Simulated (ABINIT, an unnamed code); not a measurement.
# Li3OBr (Pm-3m): G0W0 with ABINIT, start to end, part 3 of 3

How does a plane-wave GW calculation on Li3OBr (Pm-3m) run from the first input to the gap?

ABINIT 10.8.3.22 (patched build); LDA and many-body steps on it, plane waves. Known limits of the many-body steps: not at the basis limit; no spin-orbit coupling; coarse k mesh.

So far. Step 4 (Empty states on the mesh, 2×2×2 mesh, 121 bands): On this mesh the gap is 4.253 eV. Step 5 (Screening, 2×2×2 mesh, 111 bands, screening to 176.9 eV): Local fields lower ε∞ by 11 %. On a Γ-centred mesh this coarse the value itself is usually too large, while a short band sum pulls it down.

**6. Self-energy, 2×2×2 mesh, 111 bands, screening to 176.9 eV**

The self-energy is evaluated for the states that the input lists, and the levels follow from it, in one-shot runs by the linearised quasiparticle equation.

This step: G0W0 on LDA, plane waves, norm-conserving pseudopotentials.

File run.abi:

```
acell 3*1.0 Angstrom
rprim 
  3.948643000000 0.000000000000 0.000000000000
  0.000000000000 3.948643000000 0.000000000000
  0.000000000000 0.000000000000 3.948643000000
ntypat 3
znucl 3 35 8
natom 5
typat 1 1 1 2 3
xred 
  0.500000000000 0.000000000000 0.000000000000
  0.000000000000 0.000000000000 0.500000000000
  0.000000000000 0.500000000000 0.000000000000
  0.500000000000 0.500000000000 0.500000000000
  0.000000000000 0.000000000000 0.000000000000
pp_dirpath "pseudos"
pseudos "Li.upf, Br.upf, O.upf"
ecut 36
ngkpt 2 2 2
nshiftk 1
shiftk 0 0 0
kptopt 1
chksymbreak 0
istwfk *1
occopt 1
irdwfk 1
optdriver 4
nband 111
gwcalctyp 0
ecutsigx 36
symsigma 1
nkptgw 2
kptgw 
  0.5000000000 0.5000000000 0.0000000000
  0.0000000000 0.0000000000 0.0000000000
bdgw 
  10 13
  9 14
ecuteps 6.5
irdscr 1
ppmodel 1
indata_prefix "in"
outdata_prefix "out"
tmpdata_prefix "tmp"
```

The run is started by

```
$ abinit run.abi > log
```

Numbers of over 12 decimals in the logs are rounded to 6 here.

Output:

```text
.Version 10.8.3.22 of ABINIT. v10.8.2 released Aug 2026.

 Symmetries : space group Pm -3 m (#221); Bravais cP (primitive cubic)
[... echo of the input left out ...]
== DATASET  1 ==================================================================
-   mpi_nproc: 1, omp_nthreads: -1 (-1 if OMP is not activated)

--- !DatasetInfo
iteration_state: {dtset: 1, }
dimensions: {natom: 5, nkpt: 4, mband: 111, nsppol: 1, nspinor: 1, nspden: 1, mpw: 4337, }
cutoff_energies: {ecut:  36.0, pawecutdg:  -1.0, }
electrons: {nelect:   2.20000000E+01, charge:   0.00000000E+00, occopt:   1.00000000E+00, tsmear:   1.00000000E-02, }

 SIGMA: Calculation of the GW corrections

 Based on a program developped by R.W. Godby, V. Olevano, G. Onida, and L. Reining.
 Incorporated in ABINIT by V. Olevano, G.-M. Rignanese, and M. Torrent.
.Using double precision arithmetic ; gwpc =  8

[... cell and pseudopotentials left out ...]
--------------------------------------------------------------------------------

 ==== K-mesh for the wavefunctions ====
 Number of points in the irreducible wedge :     4
[... list of points left out ...]
 Together with 48 symmetry operations and time-reversal symmetry
 yields     8 points in the full Brillouin Zone.

 ==== Q-mesh for screening function ====
 Number of points in the irreducible wedge :     4
[... list of points left out ...]
 Together with 48 symmetry operations and time-reversal symmetry
 yields     8 points in the full Brillouin Zone.

 vcoul_init : cutoff-mode = AUXILIARY_FUNCTION
 q-points for optical limit:   1
     1)      0.000010    0.000020    0.000030
 setmesh: FFT mesh size selected  =    45x   45x   45
          total number of points  =        91125

 Number of electrons calculated from density =   22.0000; Expected =   22.0000
 average of density, n =  0.052952
 r_s =    1.6520
 omega_plasma =   22.1971 [eV]

 === KS Band Gaps ===
  >>>> For spin  1
   Minimum direct gap =   4.2527 [eV], located at k-point      :   0.5000  0.5000  0.0000
   Fundamental gap    =   4.2527 [eV], Top of valence bands at :   0.5000  0.5000  0.0000
                                       Bottom of conduction at :   0.5000  0.5000  0.0000
 SIGMA fundamental parameters:
 PLASMON POLE MODEL  1
 number of plane-waves for SigmaX                 4337
 number of plane-waves for SigmaC and W            341
 number of plane-waves for wavefunctions          4337
 number of bands                                   111
 number of independent spin polarizations            1
 number of spinorial components                      1
 number of k-points in IBZ                           4
 number of q-points in IBZ                           4
 number of symmetry operations                      48
 number of k-points in BZ                            8
 number of q-points in BZ                            8
 number of frequencies for dSigma/dE                 9
 frequency step for dSigma/dE [eV]                0.25
 number of omega for Sigma on real axis              0
 max omega for Sigma on real axis  [eV]           0.00
 zcut for avoiding poles [eV]                     0.10

 EPSILON^-1 parameters (SCR file):
 dimension of the eps^-1 matrix on file            341
 dimension of the eps^-1 matrix used               341
 number of plane-waves for wavefunctions          4337
 number of bands                                   111
 number of q-points in IBZ                           4
 number of frequencies                               2
 number of real frequencies                          1
 number of imag frequencies                          1

 matrix elements of self-energy operator (all in [eV])

 Perturbative Calculation

--- !SelfEnergy_ee
iteration_state: {dtset: 1, }
kpoint     : [   0.500,    0.500,    0.000, ]
spin       : 1
KS_gap     :    4.253
QP_gap     :    6.017
Delta_QP_KS:    1.764
data: !SigmaeeData |
     Band     E0 <VxcDFT>   SigX SigC(E0)      Z dSigC/dE  Sig(E)    E-E0       E
       10   1.879 -17.936 -22.847   4.046   0.766  -0.305 -18.599  -0.663   1.217
       11   1.879 -17.936 -22.847   4.046   0.766  -0.305 -18.599  -0.663   1.217
       12   6.132  -8.594  -3.577  -3.700   0.837  -0.195  -7.492   1.101   7.233
       13   7.831 -10.111  -5.108  -3.649   0.830  -0.205  -8.987   1.123   8.954

--- !SelfEnergy_ee
iteration_state: {dtset: 1, }
kpoint     : [   0.000,    0.000,    0.000, ]
spin       : 1
KS_gap     :    4.876
QP_gap     :    6.699
Delta_QP_KS:    1.822
data: !SigmaeeData |
     Band     E0 <VxcDFT>   SigX SigC(E0)      Z dSigC/dE  Sig(E)    E-E0       E
        9   1.464 -16.850 -21.555   3.753   0.773  -0.293 -17.587  -0.736   0.728
       10   1.464 -16.850 -21.555   3.753   0.773  -0.293 -17.587  -0.736   0.728
       11   1.464 -16.850 -21.555   3.753   0.773  -0.293 -17.587  -0.736   0.728
       12   6.340 -10.237  -5.215  -3.712   0.829  -0.206  -9.151   1.086   7.426
       13   8.012  -8.680  -3.736  -3.753   0.832  -0.202  -7.689   0.991   9.003
       14   8.012  -8.680  -3.736  -3.753   0.832  -0.202  -7.689   0.991   9.003

== END DATASET(S) ==============================================================
================================================================================

 -outvars: echo values of variables after computation  --------
           etotal      0.0000000000E+00
            nband         111
             nkpt           4
          spgroup         221
 [... the other variables as echoed above ...]

 Calculation completed.
```

This step gave:

```yaml
g0w0_gap_on_the_points_computed: 6.016 eV
starting_gap_on_the_mesh: 4.253 eV
k_of_the_valence_top: 0.5, 0.5, 0
k_of_the_conduction_bottom: 0.5, 0.5, 0
z_at_the_valence_top: 0.766
z_at_the_conduction_bottom: 0.837
least_direct_g0w0_gap_on_the_computed_points: 6.016 eV
```

The gap on the mesh goes from 4.25 eV to 6.02 eV, a correction of +1.76 eV.

Limits: finite bands, cutoff and mesh; no spin-orbit coupling; coarse k mesh. v1 is the top filled band, c1 the lowest empty one. Levels before and after the correction, in eV, zero at the valence-band top of each column:

|  | conduction bottom | valence top |
| --- | --- | --- |
| Kohn-Sham | 4.25 | 0.00 |
| G0W0 | 6.02 | 0.00 |

|  | level | energy (eV) |
| --- | --- | --- |
| Kohn-Sham | (0.5 0.5 0) v2-v1 | 0.000 |
| Kohn-Sham | (0.5 0.5 0) c1 | 4.253 |
| Kohn-Sham | (0.5 0.5 0) c2 | 5.952 |
| G0W0 | (0.5 0.5 0) v2-v1 | 0.000 |
| G0W0 | (0.5 0.5 0) c1 | 6.016 |
| G0W0 | (0.5 0.5 0) c2 | 7.737 |

**8. Outcome**

```json
{
  "LDA gap": "4.25 eV, direct",
  "G0W0 gap on the mesh": "6.02 eV",
  "GW settings": "2×2×2 mesh, 111 bands, screening to 176.9 eV, Godby-Needs plasmon pole",
  "known limits": "not at the basis limit; no spin-orbit coupling; coarse k mesh"
}
```

In words: G0W0 moves the gap on the mesh from 4.25 eV to 6.02 eV (+1.76 eV), with Z of 0.77 and 0.84 at the edges. Local fields lower the RPA ε∞ on this mesh from 5.02 to 4.46; a Γ-centred mesh this coarse tends to raise both, most where the direct gap is narrow, while a short band sum lowers them. Only 2 of the mesh's irreducible points were corrected, so a valley elsewhere could overtake. Bands and cutoff are finite, so the gap is not at the basis limit. The miss can reach some tenths of an eV and take either sign; the mesh is an error of its own. In the G0W0 run levels were corrected at 2 k points alone, so a gap called «on the mesh» is the least over those, and an edge elsewhere would be missed. The 2×2×2 mesh is coarse for this cell, which bears on the long-range parts of exchange and screening. The many-body steps are scalar-relativistic: spin-orbit coupling is not in them.

[Paths, hosts, dates, memory and timing lines, banners, echoed tables and standing remarks are left out of the program output.]

[Logs are printed without paths, hosts, clocks, repeated set-up lines and the standing remarks that a program may print on its own settings, such as how far it seeks lower states.]

[Runs of the session that timed out or met a known fault of the program may be left out.]

[Hosts, paths, dates, database ids (printed as entryN), source tags and the programs' standing remarks are cut or masked in the printed files.]

[G0W0 gaps are taken among the corrected bands and points alone; a level outside them can change the order at an edge.]

[Where the unnamed code stands beside ABINIT at settings called matched, ABINIT's density can come from a denser mesh and the files from another edition; pairs whose starting gaps differed by over 0.03 eV were left out, so agreement reads better than it is.]
